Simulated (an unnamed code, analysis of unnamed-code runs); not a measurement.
# Cs_Ba under the (011) surface of BaH2: energy against depth, part 3 of 3

Question: does neutral Cs_Ba prefer the (011) surface of BaH2 or the inside, and by how much? The same defect is put at one site in each of several layers from the top towards the middle of one slab. Model: a cell of 48 host atoms with 1 Ba taken out and 1 Cs put in.

unnamed code; plane-wave PAW DFT, PBE and LDA; a slab with vacuum, neutral defects.

So far. Step 2 (The clean slab): On a dense mesh the slab's energy differs by under 1 meV an atom, so the sampling is kept; the layers are compared at one sampling, where most of this error should cancel, which was not tested. Step 3 (Does the supercell reconstruct?): Atoms end at most 0.02 Å from the small cell's positions, so the small cell's structure is at least a local minimum.

## Step 5: Energies and states

Level of this step: plane-wave PAW DFT, PBE, periodic cell with vacuum; single point of a neutral defect in a slab on the structure relaxed with PBE (unnamed code).

Single points on the relaxed structures give the energies, all at one sampling, and show where the defect's states lie.

layer4_M1.point.pbe/input.yaml reads:

```yaml
crystal:
  lattice:
    - [8.356586, 0.0, 0.0]
    - [0.0, 10.444517, 0.0]
    - [0.0, 0.0, 22.0]
  atoms:
    - { symbol: Ba, position: [0.12382131, 0.04835047, 0.68657982] }
    - { symbol: Ba, position: [0.1230016, 0.61486551, 0.47096293] }
[... 1 atom line left out ...]
    - { symbol: Cs, position: [0.37550199, 0.95900888, 0.52987199] }
[... 5 atom lines left out ...]
    - { symbol: H, position: [0.10104354, 0.87502231, 0.43931988] }
[... 7 atom lines left out ...]
    - { symbol: H, position: [0.37543295, 0.09367566, 0.41838946] }
[... 2 atom lines left out ...]
    - { symbol: H, position: [0.37564258, 0.11889685, 0.63872058] }
[... 2 atom lines left out ...]
    - { symbol: H, position: [0.10123826, 0.88930486, 0.60130255] }
[... 23 atom lines left out ...]
    - { symbol: H, position: [0.64958162, 0.88954419, 0.60153193] }
basis:
  ecutwfc: 420
  xc_grid: 2
hamiltonian:
  xc: pbe
kpoints:
  mp_grid: { grid: [2, 2, 1] }
magnetization:
  spin_polarized: true
  initial_magnetization: 1
  spin_locking: { lock_magnetization: hard }
scf:
  occupations: { method: fermi_dirac, width: 0.01 }
  max_iter: 100
output:
  forces: true
  eigenvalues: true
  eigenstates: { localisation: true }
  populations: true
  efg: {}
  write_density: true
  write_potential: true
  volumetric_format: npy
checkpoint:
  write: "../layer4_M1.point.pbe.run"
  compress: false
  write_wavefunctions: false
  write_every: 100000
```

On the command line:

```bash
dft run input.yaml --threads 4 --pin off --max-ram 10362MiB --backend cpu --events-out ev --progress --plain --runs-dir out
```

Numbers of over 12 decimals in the logs are rounded to 6 here.

What it wrote:

```text
[...]
Cs, Ba: output.efg is read without spin–orbit coupling, which moves field gradients at and beside such atoms by some per cent and up to a factor of two; PAW files take it under magnetization.noncollinear and magnetization.spin_orbit
[...]
Crystal: 48 atoms, lattice volume = 1920.171 Å³
Basis set: ecut = 420 eV, 37545 PW (Γ), exchange–correlation on 120×144×300 points (8 copies of the dense FFT grid, shifted against one another)
Bands: 144, of which v1, the nominal top of the filled ones, is band 96 counted from 1 (95 counted from 0)
Symmetry: 1 space group operations
[...]
k-points: 4
[...]
Starting moments: Σ|m| = 1 μB on 48 of 48 sites
[...]
SCF iter   1: F=—  HF=-95456.621972 eV  |F-HF|=—  |Δ(HF+E_count)|=         —  Δρ=2.10e-2 (↑2.10e-2 ↓2.06e-2)  dr2=5.50e1  dr2_m=6.14e-2  M=1.000 μB ∫|m|=1.047 μB  β_m=0.30  ethr=3.10e-3  ⟨swp⟩=11.5  Hψ=7654  notcnv=0  defer=163
[...]
SCF iter  16: F=-95437.884893 eV  HF=-95437.884893 eV  |F-HF|=2.91e-11  |Δ(HF+E_count)|=  7.42e-10  Δρ=5.10e-8 (↑3.74e-8 ↓5.10e-8)  dr2=6.23e-11  dr2_m=2.63e-11  M=1.000 μB ∫|m|=1.080 μB  ethr=1.06e-12  ⟨swp⟩=7.5  Hψ=5665  notcnv=0
SCF 1 converged in 16 iterations: F = -95437.884893 eV  dr2 = 6.23e-11
[...]
WARN: The output density's exchange-correlation potential varies sharply where the density is thin. Do not read a vacuum level from v_tot or v_xc, or from such a field of the output density. [...]
SCF converged after 16 iterations
Stability checked in part: among states of this total moment the steps that led to this state did not find it unstable. No probe was made; neither looks for a lower state of another moment (fixed_total_moment; see scf.lower_state_search)
Magnetization: 1.0000 μB (96.0000 up, 95.0000 down)
Absolute magnetization: 1.0791 μB (∫|ρ↑−ρ↓|, with the PAW one-centre terms)
[...]
Per-site moments (μB) at R_I (Å): [(0.0034247, 1.017117), (0.00282734, 1.063968), (0.00466009, 1.020822), [... 45 left out ...]
Free energy (F): -95437.884893 eV
[...]
Internal energy: -95437.884724 eV  (E = F + TS)
E sigma→0 (E₀):  -95437.884809 eV
Entropy (-TS):   -0.000168 eV (-0.004 meV/atom)
Fermi energy:    0.131987 (↑ 1.503708, ↓ 0.044109) eV
[...]
--- Forces (eV/Å), atoms counted from 1 ---
  atom   1  Ba    -0.00163682     0.00370006    -0.00842371
  atom   2  Ba     0.00066486    -0.01206612    -0.01074755
  [... 1 atom left out ...]
  atom   4  Cs     0.00003352    -0.01168012    -0.02670168
  [... 5 atoms left out ...]
  atom  10  H      0.00137406     0.00057134     0.00424384
  [... 1 atom left out ...]
  atom  12  H      0.00025435     0.01607782     0.01453193
  [... 1 atom left out ...]
  atom  14  H     -0.00444409    -0.00325651    -0.00066195
  [... 3 atoms left out ...]
  atom  18  H     -0.00008769    -0.00266846     0.00061187
  [... 2 atoms left out ...]
  atom  21  H     -0.00038784     0.00233121     0.01544131
  [... 2 atoms left out ...]
  atom  24  H     -0.00066815     0.00282751     0.00284239
  [... 9 atoms left out ...]
  atom  34  H     -0.00057091     0.00033651     0.00507898
  [... 3 atoms left out ...]
  atom  38  H      0.00427005    -0.00304201    -0.00173338
  [... 9 atoms left out ...]
  atom  48  H      0.00040137     0.00313210     0.00064243
  max |Σ_I F_I| component: 1.06e-6 eV/Å
--- PAW observables at the nuclei: V_zz in 10²¹ V/m², potentials from the cell's mean, atoms counted from 1 ---
  [... 6 lines on atoms farther from the defect left out ...]
  atom   4  Cs V_zz =    +6.889548   η = 0.4939   by run symmetry: allowed
            electrostatic potential = -9368.721978 V   contact ρ = 1900615.099658 e/Å³   contact ρ_s (e/Å³): all electrons -0.077643, valence -0.099372
  [... 10 lines on atoms farther from the defect left out ...]
  atom  10  H  V_zz =    -0.048389   η = 0.5112   by run symmetry: allowed
[...]
atom  12  H  V_zz =    -0.087656   η = 0.0806   by run symmetry: allowed
[...]
atom  14  H  V_zz =    -0.036288   η = 0.9287   by run symmetry: allowed
[...]
atom  18  H  V_zz =    -0.125285   η = 0.4076   by run symmetry: allowed
[...]
atom  21  H  V_zz =    -0.179178   η = 0.5492   by run symmetry: allowed
[...]
atom  24  H  V_zz =    -0.140423   η = 0.3980   by run symmetry: allowed
[...]
atom  34  H  V_zz =    -0.048477   η = 0.4946   by run symmetry: allowed
[...]
atom  38  H  V_zz =    -0.036478   η = 0.9365   by run symmetry: allowed
[...]
atom  48  H  V_zz =    -0.141069   η = 0.3892   by run symmetry: allowed
[...]
--- Band table (eV; the first three rows and the last of 8) ---
[...]
[... further k-points left out ...]
--- Löwdin populations: 48 sites ---
  site symbol       q [e]    m [muB]
     0     Ba      8.3820     0.0003
     1     Ba      8.4477     0.0006
  [... 1 atom left out ...]
     3     Cs      8.3756     0.0019
  [... 5 atoms left out ...]
     9      H      1.6214     0.0371
  [... 1 atom left out ...]
    11      H      1.6068     0.0649
  [... 1 atom left out ...]
    13      H      1.6237     0.0143
  [... 3 atoms left out ...]
    17      H      1.6485     0.0509
  [... 2 atoms left out ...]
    20      H      1.6779     0.0120
  [... 2 atoms left out ...]
    23      H      1.6671     0.0070
  [... 9 atoms left out ...]
    33      H      1.6215     0.0370
  [... 3 atoms left out ...]
    37      H      1.6238     0.0144
  [... 9 atoms left out ...]
    47      H      1.6673     0.0069
  spilling = 0.019637 (of n_electrons = 191.000000)
```

Run time: 2.3 min. Hardware: 4 threads of Arm Neoverse V1, shared host; peak memory 6.3 GiB; 9.1 min of CPU time.

In the SCF lines HF is the Harris–Foulkes energy and dr2 the Hartree energy of the density residual, in eV; the loop may stop once dr2 is under the threshold and the program's other checks hold. Hψ counts applications of the Hamiltonian.

States next to the filling edge at the first k-point, on the run's own zero (eigenstates.tsv). The participation number counts the atoms that a state is spread over, of 48; bands count from 0.

```csv
spin,band,energy (eV),occupation,participation,largest share on,share
down,88,-0.272,1.00,4.7,H17,0.34
down,89,-0.259,1.00,7.3,H33,0.24
down,90,-0.242,1.00,6.4,H43,0.27
down,91,-0.195,1.00,17.8,H18,0.13
down,92,-0.110,1.00,22.0,H13,0.09
down,93,-0.008,0.99,21.3,H39,0.11
down,94,0.096,0.01,16.4,H11,0.14
down,95,0.284,0.00,15.6,H12,0.13
down,96,2.793,0.00,7.9,Ba27,0.19
down,97,2.859,0.00,7.5,Ba25,0.20
down,98,2.980,0.00,9.9,Ba3,0.18
up,90,-0.324,1.00,4.3,H43,0.34
up,91,-0.291,1.00,17.3,H18,0.14
up,92,-0.175,1.00,27.1,H13,0.07
up,93,-0.077,1.00,20.7,H39,0.10
up,94,-0.013,1.00,22.0,H11,0.08
up,95,0.160,1.00,18.2,H12,0.11
up,96,2.788,0.00,7.9,Ba27,0.19
up,97,2.854,0.00,7.5,Ba25,0.20
up,98,2.967,0.00,9.9,Ba3,0.18
up,99,3.081,0.00,9.5,Ba1,0.19
up,100,3.139,0.00,26.4,Ba3,0.08
```

Löwdin populations of the atoms near the centre, and their excess over far atoms of the same element, which can also hold differences between inequivalent host sites (the log counts sites from 0):

```csv
atom,distance from the centre (Å),electrons,excess
Cs4,0.05,8.376,-
H18,2.79,1.649,0.003
H24,2.89,1.667,0.022
H48,2.90,1.667,0.022
H21,2.90,1.678,0.033
H10,3.17,1.621,-0.024
H34,3.17,1.622,-0.024
H14,3.23,1.624,-0.022
```

The largest moments in the atoms' spheres: H11 0.07, H12 0.06, H33 0.06, H9 0.06, H35 0.05, H18 0.04 μB.

Isotropic hyperfine couplings from the contact spin densities (Fermi contact term with core polarisation, no dipolar part), the largest:

```csv
atom,isotope,distance from the centre (Å),contact spin density (e/Å³),A (MHz)
H11,1H,5.52,0.173,114.5
H35,1H,6.91,0.139,92.2
H33,1H,5.04,0.139,92.1
H9,1H,5.04,0.139,92.1
H12,1H,3.28,0.138,91.7
H18,1H,2.79,0.112,74.3
H20,1H,5.44,0.0957,63.4
H44,1H,5.44,0.0957,63.4
H17,1H,5.50,0.0890,58.9
H41,1H,6.88,0.0827,54.8
```

Spin density in the cb plane at fractional x = 0.375, through the centre, with atoms of Ba and Cs and H within 0.45 Å of it.

Ten even steps from '0' (-0.001 e/Å³) to '9' (0.076 e/Å³), each cell a mean:
```
00000000000000000000000000000000000000000000
00000000000000000000000000000000000000000000
00000000000000000000000000000000210000000000
00000000000000000000000000000000110000000000
00000000000000000000000000000000000000000000
00000000000000000000000000000000000000000000
00000000000000000000001111000000000000000000
00000000000000000000002562000000000000000000
00000000000000000000001562000000000000000000
00000000000000000000000110000011000000000000
00000000000000000000000000000134200000000000
00000000000000000000000000000023100000000000
00000000000000000000000000000000000000000000
00000000000000000000000000000000000000000000
00000000000000000000000000000000000000000000
00000000123200000000000000000000000000000000
00000000159410000000000000000000000000000000
00000000147310000000000000000000000000000000
00000000011000000000000000000000000000000000
00000000000000000000000000000000000000000000
00000000000000122000000000001100000000000000
00000000000000264100000000001100000000000000
00000000000000132000000000000000000000000000
00000000000000000000000000000000000000000000
```
Columns run along c (16.0 Å, from fractional 0.17 to 0.89 of the cell), rows up along b (10.4 Å). Atoms in or near the plane, at fractional coordinates: Ba at (0.32, 0.53), Cs at (0.53, 0.96), Ba at (0.59, 0.35), Ba at (0.35, 0.90), H at (0.33, 0.29), H at (0.56, 0.66), H at (0.70, 0.87), H at (0.46, 0.42), H at (0.68, 0.54), H at (0.42, 0.09), H at (0.64, 0.12), H at (0.41, 0.69).

Electrostatic potential energy in the cb plane at fractional x = 0.375, through the centre, with atoms of Ba and Cs and H within 0.45 Å of it. With pseudopotentials it is smooth inside the atoms' cores, unlike the true potential.

Ten even steps from '0' (-37 eV) to '9' (5 eV), each cell a mean:
```
99999998741014789985334336899999999999999999
99999988510001589986333336899999999999999999
99999988510001589987533358999998259999999999
99999998630013789998876789999998359999999999
99999998875457899999999999999999999999999999
99999999988889999999999999999999999999999999
99999999999999669999999999999999999999999999
99999998888998228999999538999999999999999999
99999887656789889999999538999999999999999999
99999874101378999999999999999998999999999999
99998851000058999999999999999951799999999999
99998851000058999999999999999964899999999999
99998873100368999889999887778999999999999999
99999887545789998228998742236899999999999999
99999998888999999669998510003789999999999999
99999999998999999999997400002689999999999999
99999999951799999999998510003789999999999999
99999999973899999999998753347899999999999999
99999999999999999999999887789999999999999999
99999999999999999999999999999999999999999999
99999999999999978999999999993389999999999999
99999999999999704999988899994489999999999999
99999999998899868998754578999999999999999999
99999999876568899997433347999999999999999999
```
Columns run along c (16.0 Å, from fractional 0.17 to 0.89 of the cell; values clipped at the 3rd and 97th percentile), rows up along b (10.4 Å). Atoms in or near the plane, at fractional coordinates: Ba at (0.32, 0.53), Cs at (0.53, 0.96), Ba at (0.59, 0.35), Ba at (0.35, 0.90), H at (0.33, 0.29), H at (0.56, 0.66), H at (0.70, 0.87), H at (0.46, 0.42), H at (0.68, 0.54), H at (0.42, 0.09), H at (0.64, 0.12), H at (0.41, 0.69).

Valence density in the cb plane at fractional x = 0.375, through the centre, with atoms of Ba and Cs and H within 0.45 Å of it. It is the smooth field of the valence electrons, not physical close to the nuclei.

Values in e/Å³, 13 rows by 16 columns, each cell a mean:
```
0.0 0.0 0.1 0.9 1.1 0.2 0.1 0.8 0.7 0.3 0.0 0.1 0.1 0.0 0.0 0.0
0.0 0.0 0.1 1.0 1.0 0.3 0.1 0.5 0.7 0.1 0.0 0.6 0.4 0.0 0.0 0.0
0.0 0.0 0.0 0.3 0.5 0.1 0.0 0.1 0.1 0.0 0.0 0.2 0.1 0.0 0.0 0.0
0.0 0.0 0.0 0.0 0.2 0.6 0.1 0.0 0.2 0.1 0.0 0.0 0.0 0.0 0.0 0.0
0.0 0.0 0.1 0.4 0.2 0.5 0.1 0.1 0.6 0.3 0.1 0.1 0.0 0.0 0.0 0.0
0.0 0.0 0.6 1.0 0.6 0.1 0.1 0.0 0.1 0.1 0.2 0.6 0.1 0.0 0.0 0.0
0.0 0.0 0.6 1.0 0.6 0.1 0.2 0.1 0.1 0.2 0.2 0.4 0.1 0.0 0.0 0.0
0.0 0.0 0.1 0.5 0.1 0.1 0.7 0.1 0.4 1.1 0.5 0.1 0.0 0.0 0.0 0.0
0.0 0.0 0.0 0.4 0.2 0.1 0.1 0.1 0.7 0.9 0.8 0.0 0.0 0.0 0.0 0.0
0.0 0.0 0.0 0.5 0.2 0.0 0.0 0.0 0.2 0.8 0.3 0.0 0.0 0.0 0.0 0.0
0.0 0.0 0.0 0.1 0.1 0.1 0.1 0.0 0.0 0.1 0.3 0.1 0.0 0.0 0.0 0.0
0.0 0.0 0.0 0.0 0.1 0.8 0.2 0.1 0.1 0.1 0.8 0.2 0.0 0.0 0.0 0.0
0.0 0.0 0.0 0.2 0.3 0.3 0.2 0.7 0.8 0.2 0.1 0.1 0.0 0.0 0.0 0.0
```
Columns run along c (16.0 Å, from fractional 0.17 to 0.89 of the cell), rows up along b (10.4 Å). Atoms in or near the plane, at fractional coordinates: Ba at (0.32, 0.53), Cs at (0.53, 0.96), Ba at (0.59, 0.35), Ba at (0.35, 0.90), H at (0.33, 0.29), H at (0.56, 0.66), H at (0.70, 0.87), H at (0.46, 0.42), H at (0.68, 0.54), H at (0.42, 0.09), H at (0.64, 0.12), H at (0.41, 0.69).

Against the clean slab and Ba (bcc) and Cs (bcc):

```csv
layer,depth (Å),total moment (μB),formation energy (eV),against the deepest layer (eV)
3,2.37,1,3.52,0.11
4,3.79,1,3.41,0.00
```

## Step 6: The same structures under LDA

LDA on the same structures tests whether the order of the layers belongs to the functional.

layer4_M1.point.lda/input.yaml, as its differences from layer4_M1.point.pbe/input.yaml of step 5:

```diff
@@ -24,3 +24,3 @@
 hamiltonian:
-  xc: pbe
+  xc: lda
 kpoints:
@@ -33,3 +33,3 @@
   occupations: { method: fermi_dirac, width: 0.01 }
-  max_iter: 100
+  max_iter: 80
 output:
@@ -39,8 +39,4 @@
   populations: true
-  efg: {}
-  write_density: true
-  write_potential: true
-  volumetric_format: npy
 checkpoint:
-  write: "../layer4_M1.point.pbe.run"
+  write: "../layer4_M1.point.lda.run"
   compress: false
```

What it wrote:

```text
[...]
Crystal: 48 atoms, lattice volume = 1920.171 Å³
Basis set: ecut = 420 eV, 37545 PW (Γ), exchange–correlation on 120×144×300 points (8 copies of the dense FFT grid, shifted against one another)
Bands: 144, of which v1, the nominal top of the filled ones, is band 96 counted from 1 (95 counted from 0)
Symmetry: 1 space group operations
[...]
k-points: 4
[...]
Starting moments: Σ|m| = 1 μB on 48 of 48 sites
[...]
SCF iter   1: F=—  HF=-92732.033401 eV  |F-HF|=—  |Δ(HF+E_count)|=         —  Δρ=1.81e-2 (↑1.81e-2 ↓1.78e-2)  dr2=4.69e1  dr2_m=5.18e-2  M=1.000 μB ∫|m|=1.039 μB  β_m=0.30  ethr=3.10e-3  ⟨swp⟩=11.8  Hψ=7794  notcnv=0  defer=156
[...]
atom  38  H      0.01893868    -0.00993115     0.01594072
  [... 9 atoms left out ...]
  atom  48  H      0.00221302     0.01139345     0.00234890
  max |Σ_I F_I| component: 8.38e-6 eV/Å
--- Band table (eV; the first three rows and the last of 8) ---
[...]
[... further k-points left out ...]
--- Löwdin populations: 48 sites ---
  site symbol       q [e]    m [muB]
     0     Ba      8.4065     0.0002
     1     Ba      8.4791     0.0007
  [... 1 atom left out ...]
     3     Cs      8.4066     0.0019
  [... 5 atoms left out ...]
     9      H      1.5905     0.0355
  [... 1 atom left out ...]
    11      H      1.5775     0.0609
  [... 1 atom left out ...]
    13      H      1.5895     0.0135
  [... 3 atoms left out ...]
    17      H      1.6222     0.0506
  [... 2 atoms left out ...]
    20      H      1.6512     0.0131
  [... 2 atoms left out ...]
    23      H      1.6400     0.0076
  [... 9 atoms left out ...]
    33      H      1.5906     0.0354
  [... 3 atoms left out ...]
    37      H      1.5895     0.0136
  [... 9 atoms left out ...]
    47      H      1.6402     0.0075
  spilling = 0.022014 (of n_electrons = 191.000000)
[key lines of the parts left out:]
SCF converged after 15 iterations
Magnetization: 1.0000 μB (96.0000 up, 95.0000 down)
Free energy (F): -92715.000805 eV
Fermi energy:    -0.020410 (↑ 1.292819, ↓ -0.121971) eV
```

Wall time 1.7 min (4 threads); peak memory 6.1 GiB.

Against the clean slab and Ba (bcc) and Cs (bcc):

```csv
layer,depth (Å),total moment (μB),formation energy (eV),against the deepest layer (eV)
3,2.37,1,3.22,0.06
4,3.79,1,3.17,0.00
```

The highest layer obtained now stands +0.06 eV from the deepest, against +0.11 eV before.

## Step 7: Summary of results

```
highest less deepest of the layers obtained (PBE)   : 0.11 eV
layer of the lowest energy (PBE), of those obtained : 4
highest less deepest of the layers obtained (LDA)   : 0.06 eV
layer of the lowest energy (LDA), of those obtained : 4
```

Under PBE Cs_Ba is 0.11 eV higher in layer 3 than in layer 4, 3.8 Å down. No energy was obtained for layer 1 and 2, so the series is incomplete and doesn't tell where the defect goes. The functionals give the same layer as lowest. The clean slab's gap at this sampling is 2.59 eV. Not obtained: relaxation, layer 1 at 1 μB (time limit) and relaxation, layer 2 at 1 μB (time limit). Limits: neutral states alone; one site a layer, which need not be the same crystallographic site in every layer, at most four layers; one defect on one side of the slab, 8.4 Å from its images and with no dipole correction; the deepest layer of so thin a slab is not yet bulk, and the thickness was not varied; the in-plane lattice is the database's, not relaxed here; no adsorbates, no temperature.

[Logs are printed without paths, hosts, clocks, repeated set-up lines and the standing remarks that a program may print on its own settings, such as how far it seeks lower states.]

[Hosts, paths, dates, database ids (printed as entryN), source tags and the programs' standing remarks are cut or masked in the printed files.]

[Maps of the electrostatic potential energy from the unnamed code leave out the sawtooth potential of an applied field or a dipole correction, so their vacuum need not be flat.]
